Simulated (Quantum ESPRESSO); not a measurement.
# Germanium (Fd-3m): converging a phonon run, part 2 of 3

Wanted: convergence of the phonon frequencies of Germanium (Fd-3m).

Quantum ESPRESSO 7.5; DFT LDA, scalar-relativistic, plane waves, PseudoDojo norm-conserving pseudopotentials.

So far. Step 5 (Zone-centre response): The acoustic modes at Γ come out as far as 3.0 cm⁻¹ from zero, where they should vanish, a small numerical error. The relaxed cell has a = 5.620 Å (conventional setting).

## 6. Modes with the sum rule

A rigid shift of the crystal must cost nothing, but grids and finite bases break this; the acoustic sum rule is imposed before the matrix is diagonalised again.

dynmat.in

```
 &input
    fildyn='g.dyn',
    asr='simple',
    fileig='dynmat.eig',
 /
```

Command:

```console
$ dynmat.x -in dynmat.in > dynmat.out
```

The program printed:

```text
[banner, memory and clock lines left out]
Program DYNMAT v.7.5

     Reading Dynamical Matrix from file g.dyn
     ...Force constants read
     ...epsilon and Z* not read (not found on file)
     A direction for q was not specified:TO-LO splitting will be absent

     Polarizability (A^3 units)
     multiply by 1.000000 for Clausius-Mossotti correction
         0.000000    0.000000    0.000000
         0.000000    0.000000    0.000000
         0.000000    0.000000    0.000000

     IR activities are in (D/A)^2/amu units

# mode   [cm-1]    [THz]      IR
    1      0.00    0.0000    0.0000
    2      0.00    0.0000    0.0000
    3      0.00    0.0000    0.0000
    4    283.38    8.4956    0.0000
    5    283.38    8.4956    0.0000
    6    283.38    8.4956    0.0000
```

Wall time 0.46 s (1 thread of Arm Neoverse V1, shared host).

Unit eigenvectors of the mass-weighted matrix after the sum rule; no LO-TO term. Modes at Γ:

| mode | frequency (cm⁻¹) | symmetry |
| --- | --- | --- |
| 1 | 0.0 | acoustic |
| 2 | 0.0 | acoustic |
| 3 | 0.0 | acoustic |
| 4 | 283.4 | T2g |
| 5 | 283.4 | T2g |
| 6 | 283.4 | T2g |

Displacements in mode 6 (283.4 cm⁻¹), the largest set to 1:
```
Ge1  1.00  0.00  0.00
Ge2 -1.00  0.00  0.00
```

The rule moves no optical mode by more than 0.1 cm⁻¹.

## 7. Ground state, k mesh 4×4×4

The response is a sum over the zone, so the k mesh is scanned at a fixed cell.

scf.in

```
 &control
    calculation='scf',
    prefix='x',
    outdir='./tmp',
    pseudo_dir='./pseudo',
    tprnfor=.true.,
    tstress=.true.,
 /
 &system
    ibrav=0,
    nat=2,
    ntyp=1,
    ecutwfc=86.0,
    occupations='smearing',
    smearing='mv',
    degauss=0.02,
 /
 &electrons
    conv_thr=1.0d-12,
    mixing_beta=0.7,
    electron_maxstep=100,
 /
ATOMIC_SPECIES
 Ge     72.6300  Ge.upf
CELL_PARAMETERS angstrom
    -2.810055236    0.000000000    2.810055236
     0.000000000    2.810055236    2.810055236
    -2.810055236    2.810055236    0.000000000
ATOMIC_POSITIONS crystal
 Ge     0.500000000   0.500000000   0.500000000
 Ge     0.250000000   0.250000000   0.250000000
K_POINTS automatic
 4 4 4 0 0 0
```

Command:

```console
$ OMP_NUM_THREADS=1 mpirun -n 4 pw.x -nk 4 -in scf.in > scf.out
```

The program printed:

```text
[banners, grids, parts of the stress and lines that vanish by symmetry left out]
[banner, memory and clock lines left out]
Program PWSCF v.7.5

[...]
kinetic-energy cutoff     =      86.0000  Ry
     charge density cutoff     =     344.0000  Ry
     scf convergence threshold =      1.0E-12
[...]
Exchange-correlation= SLA  PW   NOGX NOGC
                           (   1   4   0   0   0   0   0)
[...]
48 Sym. Ops., with inversion, found (24 have fractional translation)
[...]
number of k points=     8  Marzari-Vanderbilt smearing, width (Ry)=  0.0200
[...]
End of self-consistent calculation
[...]
the Fermi energy is     9.5937 ev
!    total energy              =    -356.92096492 Ry
[...]
convergence has been achieved in   9 iterations
[...]
atom    1 type  1   force =    -0.00000000   -0.00000000   -0.00000000
     atom    2 type  1   force =    -0.00000000   -0.00000000    0.00000000
     Total force =     0.000000     Total SCF correction =     0.000000
[...]
total   stress  (Ry/bohr**3)                   (kbar)     P=        8.07
[...]
XML data file, charge density, pseudopotentials, collected wavefunctions
```

It took 3.8 s on 4 MPI ranks.

## 8. Zone-centre response, k mesh 4×4×4

It starts from a fresh copy of the ground state of step 7.

ph.in

```
phonons
 &inputph
    prefix='x',
    outdir='./tmp',
    fildyn='s.dyn',
    tr2_ph=1.0d-18,
    alpha_mix(1)=0.4,
    nmix_ph=8,
 /
0.000000000000 0.000000000000 0.000000000000
```

Command:

```console
$ OMP_NUM_THREADS=1 mpirun -n 4 ph.x -nk 4 -in ph.in > ph.out
```

The program printed:

```text
[banners, grids, parts of the stress and lines that vanish by symmetry left out]
[banner, memory and clock lines left out]
Program PHONON v.7.5

[...]
Exchange-correlation= PW
                           (   1   4   0   0   0   0   0)
[...]
kinetic-energy cut-off    =      86.0000  Ry
     charge density cut-off    =     344.0000  Ry
     convergence threshold     =      1.0E-18
[...]
Exchange-correlation= PW
                           (   1   4   0   0   0   0   0)
[...]
q = (   0.0000000   0.0000000   0.0000000 )
     49 Sym.Ops. (with q -> -q+G )
     G cutoff =  491.4238  (  32311 G-vectors)     FFT grid: ( 48, 48, 48)
     number of k points=     8  Marzari-Vanderbilt smearing, width (Ry)=  0.0200
[...]
Mode symmetry, O_h (m-3m)  point group:
[...]
Representation #   1 modes #   1   2   3
[...]
End of self-consistent calculation
     Convergence has been achieved
     Representation #   2 modes #   4   5   6
[...]
End of self-consistent calculation
     Convergence has been achieved
[...]
q = (    0.000000000   0.000000000   0.000000000 )
[...]
freq (    1) =       0.087463 [THz] =       2.917438 [cm-1]
     freq (    2) =       0.087463 [THz] =       2.917438 [cm-1]
     freq (    3) =       0.087463 [THz] =       2.917438 [cm-1]
     freq (    4) =       7.411273 [THz] =     247.213466 [cm-1]
     freq (    5) =       7.411273 [THz] =     247.213466 [cm-1]
     freq (    6) =       7.411273 [THz] =     247.213466 [cm-1]
[...]
Mode symmetry, O_h (m-3m)  point group:
     freq (   1-   3) =          2.9  [cm-1]   --> T_1u G_15  G_4- I
     freq (   4-   6) =        247.2  [cm-1]   --> T_2g G_25' G_5+ R
```

It took 67 s on 4 MPI ranks.

## 9. Ground state, k mesh 6×6×6

Edit scf.in of step 7 so:

```diff
@@ -32,2 +32,2 @@
 K_POINTS automatic
- 4 4 4 0 0 0
+ 6 6 6 0 0 0
```

Command:

```console
$ OMP_NUM_THREADS=1 mpirun -n 4 pw.x -nk 4 -in scf.in > scf.out
```

The program printed:

```text
[banners, grids, parts of the stress and lines that vanish by symmetry left out]
[banner, memory and clock lines left out]
Program PWSCF v.7.5

[...]
kinetic-energy cutoff     =      86.0000  Ry
     charge density cutoff     =     344.0000  Ry
     scf convergence threshold =      1.0E-12
[...]
Exchange-correlation= SLA  PW   NOGX NOGC
                           (   1   4   0   0   0   0   0)
[...]
48 Sym. Ops., with inversion, found (24 have fractional translation)
[...]
number of k points=    16  Marzari-Vanderbilt smearing, width (Ry)=  0.0200
[...]
End of self-consistent calculation
[...]
the Fermi energy is     9.5067 ev
!    total energy              =    -356.93731895 Ry
[...]
convergence has been achieved in   9 iterations
[...]
atom    1 type  1   force =    -0.00000000   -0.00000000   -0.00000000
     atom    2 type  1   force =    -0.00000000   -0.00000000   -0.00000000
     Total force =     0.000000     Total SCF correction =     0.000000
[...]
total   stress  (Ry/bohr**3)                   (kbar)     P=       -0.42
[...]
XML data file, charge density, pseudopotentials, collected wavefunctions
```

The job ended after 6.5 s (4 MPI ranks; 26 s of CPU time).

## 10. Zone-centre response, k mesh 6×6×6

It starts from a fresh copy of the ground state of step 9.

ph.in is that of step 8.

Command:

```console
$ OMP_NUM_THREADS=1 mpirun -n 4 ph.x -nk 4 -in ph.in > ph.out
```

The program printed:

```text
[banners, grids, parts of the stress and lines that vanish by symmetry left out]
[banner, memory and clock lines left out]
Program PHONON v.7.5

[...]
Exchange-correlation= PW
                           (   1   4   0   0   0   0   0)
[...]
kinetic-energy cut-off    =      86.0000  Ry
     charge density cut-off    =     344.0000  Ry
     convergence threshold     =      1.0E-18
[...]
Exchange-correlation= PW
                           (   1   4   0   0   0   0   0)
[...]
q = (   0.0000000   0.0000000   0.0000000 )
     49 Sym.Ops. (with q -> -q+G )
     G cutoff =  491.4238  (  32311 G-vectors)     FFT grid: ( 48, 48, 48)
     number of k points=    16  Marzari-Vanderbilt smearing, width (Ry)=  0.0200
[...]
Mode symmetry, O_h (m-3m)  point group:
[...]
Representation #   1 modes #   1   2   3
[...]
End of self-consistent calculation
     Convergence has been achieved
     Representation #   2 modes #   4   5   6
[...]
End of self-consistent calculation
     Convergence has been achieved
[...]
q = (    0.000000000   0.000000000   0.000000000 )
[...]
freq (    1) =       0.093461 [THz] =       3.117514 [cm-1]
     freq (    2) =       0.093461 [THz] =       3.117514 [cm-1]
     freq (    3) =       0.093461 [THz] =       3.117514 [cm-1]
     freq (    4) =       8.667175 [THz] =     289.105829 [cm-1]
     freq (    5) =       8.667175 [THz] =     289.105829 [cm-1]
     freq (    6) =       8.667175 [THz] =     289.105829 [cm-1]
[...]
Mode symmetry, O_h (m-3m)  point group:
     freq (   1-   3) =          3.1  [cm-1]   --> T_1u G_15  G_4- I
     freq (   4-   6) =        289.1  [cm-1]   --> T_2g G_25' G_5+ R
```

Wall time 2.1 min (4 MPI ranks); 8.4 min of CPU time.

## 11. Self-consistent run for the response, k mesh 8×8×8

Edit scf.in of step 9 so:

```diff
@@ -32,2 +32,2 @@
 K_POINTS automatic
- 6 6 6 0 0 0
+ 8 8 8 0 0 0
```

Command:

```console
$ OMP_NUM_THREADS=1 mpirun -n 4 pw.x -nk 4 -in scf.in > scf.out
```

The program printed:

```text
[banners, grids, parts of the stress and lines that vanish by symmetry left out]
[banner, memory and clock lines left out]
Program PWSCF v.7.5

[...]
kinetic-energy cutoff     =      86.0000  Ry
     charge density cutoff     =     344.0000  Ry
     scf convergence threshold =      1.0E-12
[...]
Exchange-correlation= SLA  PW   NOGX NOGC
                           (   1   4   0   0   0   0   0)
[...]
48 Sym. Ops., with inversion, found (24 have fractional translation)
[...]
number of k points=    29  Marzari-Vanderbilt smearing, width (Ry)=  0.0200
[...]
End of self-consistent calculation
[...]
the Fermi energy is     9.4580 ev
!    total energy              =    -356.93981763 Ry
[...]
convergence has been achieved in   9 iterations
[...]
atom    1 type  1   force =     0.00000000   -0.00000000    0.00000000
     atom    2 type  1   force =    -0.00000000    0.00000000   -0.00000000
     Total force =     0.000000     Total SCF correction =     0.000000
[...]
total   stress  (Ry/bohr**3)                   (kbar)     P=       -0.69
[...]
XML data file, charge density, pseudopotentials, collected wavefunctions
```

The job ended after 12 s (4 MPI ranks; 48 s of CPU time).

## 12. Linear response at Γ, k mesh 8×8×8

It starts from a fresh copy of the ground state of step 11.

ph.in is that of step 10.

Command:

```console
$ OMP_NUM_THREADS=1 mpirun -n 4 ph.x -nk 4 -in ph.in > ph.out
```

The program printed:

```text
[banners, grids, parts of the stress and lines that vanish by symmetry left out]
[banner, memory and clock lines left out]
Program PHONON v.7.5

[...]
Exchange-correlation= PW
                           (   1   4   0   0   0   0   0)
[...]
kinetic-energy cut-off    =      86.0000  Ry
     charge density cut-off    =     344.0000  Ry
     convergence threshold     =      1.0E-18
[...]
Exchange-correlation= PW
                           (   1   4   0   0   0   0   0)
[...]
q = (   0.0000000   0.0000000   0.0000000 )
     49 Sym.Ops. (with q -> -q+G )
     G cutoff =  491.4238  (  32311 G-vectors)     FFT grid: ( 48, 48, 48)
     number of k points=    29  Marzari-Vanderbilt smearing, width (Ry)=  0.0200
[...]
Mode symmetry, O_h (m-3m)  point group:
[...]
Representation #   1 modes #   1   2   3
[...]
End of self-consistent calculation
     Convergence has been achieved
     Representation #   2 modes #   4   5   6
[...]
End of self-consistent calculation
     Convergence has been achieved
[...]
q = (    0.000000000   0.000000000   0.000000000 )
[...]
freq (    1) =       0.088298 [THz] =       2.945304 [cm-1]
     freq (    2) =       0.088298 [THz] =       2.945304 [cm-1]
     freq (    3) =       0.088298 [THz] =       2.945304 [cm-1]
     freq (    4) =       8.459130 [THz] =     282.166213 [cm-1]
     freq (    5) =       8.459130 [THz] =     282.166213 [cm-1]
     freq (    6) =       8.459130 [THz] =     282.166213 [cm-1]
[...]
Mode symmetry, O_h (m-3m)  point group:
     freq (   1-   3) =          2.9  [cm-1]   --> T_1u G_15  G_4- I
     freq (   4-   6) =        282.2  [cm-1]   --> T_2g G_25' G_5+ R
```

Elapsed: 4 min, on 4 MPI ranks.

## 13. Zone-centre response, k mesh 10×10×10

It starts from a fresh copy of the ground state of step 4.

ph.in is that of step 12.

The program printed:

```text
[banners, grids, parts of the stress and lines that vanish by symmetry left out]
[banner, memory and clock lines left out]
Program PHONON v.7.5

[...]
Exchange-correlation= PW
                           (   1   4   0   0   0   0   0)
[...]
kinetic-energy cut-off    =      86.0000  Ry
     charge density cut-off    =     344.0000  Ry
     convergence threshold     =      1.0E-18
[...]
Exchange-correlation= PW
                           (   1   4   0   0   0   0   0)
[...]
q = (   0.0000000   0.0000000   0.0000000 )
     49 Sym.Ops. (with q -> -q+G )
     G cutoff =  491.4238  (  32311 G-vectors)     FFT grid: ( 48, 48, 48)
     number of k points=    47  Marzari-Vanderbilt smearing, width (Ry)=  0.0200
[...]
Mode symmetry, O_h (m-3m)  point group:
[...]
Representation #   1 modes #   1   2   3
[...]
End of self-consistent calculation
     Convergence has been achieved
     Representation #   2 modes #   4   5   6
[...]
End of self-consistent calculation
     Convergence has been achieved
[...]
q = (    0.000000000   0.000000000   0.000000000 )
[...]
freq (    1) =       0.088866 [THz] =       2.964253 [cm-1]
     freq (    2) =       0.088866 [THz] =       2.964253 [cm-1]
     freq (    3) =       0.088866 [THz] =       2.964253 [cm-1]
     freq (    4) =       8.496104 [THz] =     283.399539 [cm-1]
     freq (    5) =       8.496104 [THz] =     283.399539 [cm-1]
     freq (    6) =       8.496104 [THz] =     283.399539 [cm-1]
[...]
Mode symmetry, O_h (m-3m)  point group:
     freq (   1-   3) =          3.0  [cm-1]   --> T_1u G_15  G_4- I
     freq (   4-   6) =        283.4  [cm-1]   --> T_2g G_25' G_5+ R
```

It took 6.1 min on 4 MPI ranks.

The highest optical mode lies at 283.4 cm⁻¹, +1.2 from the run before.

## 14. Self-consistent run for the response, k mesh 12×12×12

Edit scf.in of step 11 so:

```diff
@@ -32,2 +32,2 @@
 K_POINTS automatic
- 8 8 8 0 0 0
+ 12 12 12 0 0 0
```

Command:

```console
$ OMP_NUM_THREADS=1 mpirun -n 4 pw.x -nk 4 -in scf.in > scf.out
```

The program printed:

```text
[banners, grids, parts of the stress and lines that vanish by symmetry left out]
[banner, memory and clock lines left out]
Program PWSCF v.7.5

[...]
kinetic-energy cutoff     =      86.0000  Ry
     charge density cutoff     =     344.0000  Ry
     scf convergence threshold =      1.0E-12
[...]
Exchange-correlation= SLA  PW   NOGX NOGC
                           (   1   4   0   0   0   0   0)
[...]
48 Sym. Ops., with inversion, found (24 have fractional translation)
[...]
number of k points=    72  Marzari-Vanderbilt smearing, width (Ry)=  0.0200
[...]
End of self-consistent calculation
[...]
the Fermi energy is     9.5294 ev
!    total energy              =    -356.94064692 Ry
[...]
convergence has been achieved in   9 iterations
[...]
atom    1 type  1   force =    -0.00000000   -0.00000000    0.00000000
     atom    2 type  1   force =    -0.00000000   -0.00000000   -0.00000000
     Total force =     0.000000     Total SCF correction =     0.000000
[...]
total   stress  (Ry/bohr**3)                   (kbar)     P=       -0.02
[...]
XML data file, charge density, pseudopotentials, collected wavefunctions
```

Elapsed: 27 s, on 4 MPI ranks.

## 15. Linear response at Γ, k mesh 12×12×12

It starts from a fresh copy of the ground state of step 14.

ph.in is that of step 13.

Command:

```console
$ OMP_NUM_THREADS=1 mpirun -n 4 ph.x -nk 4 -in ph.in > ph.out
```

The program printed:

```text
[banners, grids, parts of the stress and lines that vanish by symmetry left out]
[banner, memory and clock lines left out]
Program PHONON v.7.5

[...]
Exchange-correlation= PW
                           (   1   4   0   0   0   0   0)
[...]
kinetic-energy cut-off    =      86.0000  Ry
     charge density cut-off    =     344.0000  Ry
     convergence threshold     =      1.0E-18
[...]
Exchange-correlation= PW
                           (   1   4   0   0   0   0   0)
[...]
q = (   0.0000000   0.0000000   0.0000000 )
     49 Sym.Ops. (with q -> -q+G )
     G cutoff =  491.4238  (  32311 G-vectors)     FFT grid: ( 48, 48, 48)
     number of k points=    72  Marzari-Vanderbilt smearing, width (Ry)=  0.0200
[...]
Mode symmetry, O_h (m-3m)  point group:
[...]
Representation #   1 modes #   1   2   3
[...]
End of self-consistent calculation
     Convergence has been achieved
     Representation #   2 modes #   4   5   6
[...]
End of self-consistent calculation
     Convergence has been achieved
[...]
q = (    0.000000000   0.000000000   0.000000000 )
[...]
freq (    1) =       0.092237 [THz] =       3.076685 [cm-1]
     freq (    2) =       0.092237 [THz] =       3.076685 [cm-1]
     freq (    3) =       0.092237 [THz] =       3.076685 [cm-1]
     freq (    4) =       8.575155 [THz] =     286.036398 [cm-1]
     freq (    5) =       8.575155 [THz] =     286.036398 [cm-1]
     freq (    6) =       8.575155 [THz] =     286.036398 [cm-1]
[...]
Mode symmetry, O_h (m-3m)  point group:
     freq (   1-   3) =          3.1  [cm-1]   --> T_1u G_15  G_4- I
     freq (   4-   6) =        286.0  [cm-1]   --> T_2g G_25' G_5+ R
```

Elapsed: 9.4 min, on 4 MPI ranks; 37 min of CPU time.

The highest optical mode lies at 286.0 cm⁻¹, +2.6 from the run before.

## 16. Self-consistent run for the response, k mesh 14×14×14

Edit scf.in of step 14 so:

```diff
@@ -32,2 +32,2 @@
 K_POINTS automatic
- 12 12 12 0 0 0
+ 14 14 14 0 0 0
```

Command:

```console
$ OMP_NUM_THREADS=1 mpirun -n 4 pw.x -nk 4 -in scf.in > scf.out
```

The program printed:

```text
[banners, grids, parts of the stress and lines that vanish by symmetry left out]
[banner, memory and clock lines left out]
Program PWSCF v.7.5

[...]
kinetic-energy cutoff     =      86.0000  Ry
     charge density cutoff     =     344.0000  Ry
     scf convergence threshold =      1.0E-12
[...]
Exchange-correlation= SLA  PW   NOGX NOGC
                           (   1   4   0   0   0   0   0)
[...]
48 Sym. Ops., with inversion, found (24 have fractional translation)
[...]
number of k points=   104  Marzari-Vanderbilt smearing, width (Ry)=  0.0200
[...]
End of self-consistent calculation
[...]
the Fermi energy is     9.5287 ev
!    total energy              =    -356.94071089 Ry
[...]
convergence has been achieved in   8 iterations
[...]
atom    1 type  1   force =    -0.00000000   -0.00000000    0.00000000
     atom    2 type  1   force =    -0.00000000   -0.00000000   -0.00000000
     Total force =     0.000000     Total SCF correction =     0.000000
[...]
total   stress  (Ry/bohr**3)                   (kbar)     P=       -0.01
[...]
XML data file, charge density, pseudopotentials, collected wavefunctions
```

Run time: 36 s. Hardware: 4 MPI ranks; 2.4 min of CPU time.

## 17. Linear response at Γ, k mesh 14×14×14

It starts from a fresh copy of the ground state of step 16.

ph.in is that of step 15.

Command:

```console
$ OMP_NUM_THREADS=1 mpirun -n 4 ph.x -nk 4 -in ph.in > ph.out
```

The program printed:

```text
[banners, grids, parts of the stress and lines that vanish by symmetry left out]
[banner, memory and clock lines left out]
Program PHONON v.7.5

[...]
Exchange-correlation= PW
                           (   1   4   0   0   0   0   0)
[...]
kinetic-energy cut-off    =      86.0000  Ry
     charge density cut-off    =     344.0000  Ry
     convergence threshold     =      1.0E-18
[...]
Exchange-correlation= PW
                           (   1   4   0   0   0   0   0)
[...]
q = (   0.0000000   0.0000000   0.0000000 )
     49 Sym.Ops. (with q -> -q+G )
     G cutoff =  491.4238  (  32311 G-vectors)     FFT grid: ( 48, 48, 48)
     number of k points=   104  Marzari-Vanderbilt smearing, width (Ry)=  0.0200
[...]
Mode symmetry, O_h (m-3m)  point group:
[...]
Representation #   1 modes #   1   2   3
[...]
End of self-consistent calculation
     Convergence has been achieved
     Representation #   2 modes #   4   5   6
[...]
End of self-consistent calculation
     Convergence has been achieved
[...]
q = (    0.000000000   0.000000000   0.000000000 )
[...]
freq (    1) =      -0.081963 [THz] =      -2.733979 [cm-1]
     freq (    2) =      -0.081963 [THz] =      -2.733979 [cm-1]
     freq (    3) =      -0.081963 [THz] =      -2.733979 [cm-1]
     freq (    4) =       8.621761 [THz] =     287.590997 [cm-1]
     freq (    5) =       8.621761 [THz] =     287.590997 [cm-1]
     freq (    6) =       8.621761 [THz] =     287.590997 [cm-1]
[...]
Mode symmetry, O_h (m-3m)  point group:
     freq (   1-   3) =         -2.7  [cm-1]   --> T_1u G_15  G_4- I
     freq (   4-   6) =        287.6  [cm-1]   --> T_2g G_25' G_5+ R
```

It took 14 min on 4 MPI ranks.

The highest optical mode lies at 287.6 cm⁻¹, +1.5 from the run before.

(Part 2 of 3 ends here.)

[Host names and launcher messages were left out of these logs when they were recorded.]

[Logs are printed without paths, hosts, clocks, repeated set-up lines and the standing remarks that a program may print on its own settings, such as how far it seeks lower states.]

[Hosts, paths, dates, database ids (printed as entryN), source tags and the programs' standing remarks are cut or masked in the printed files.]
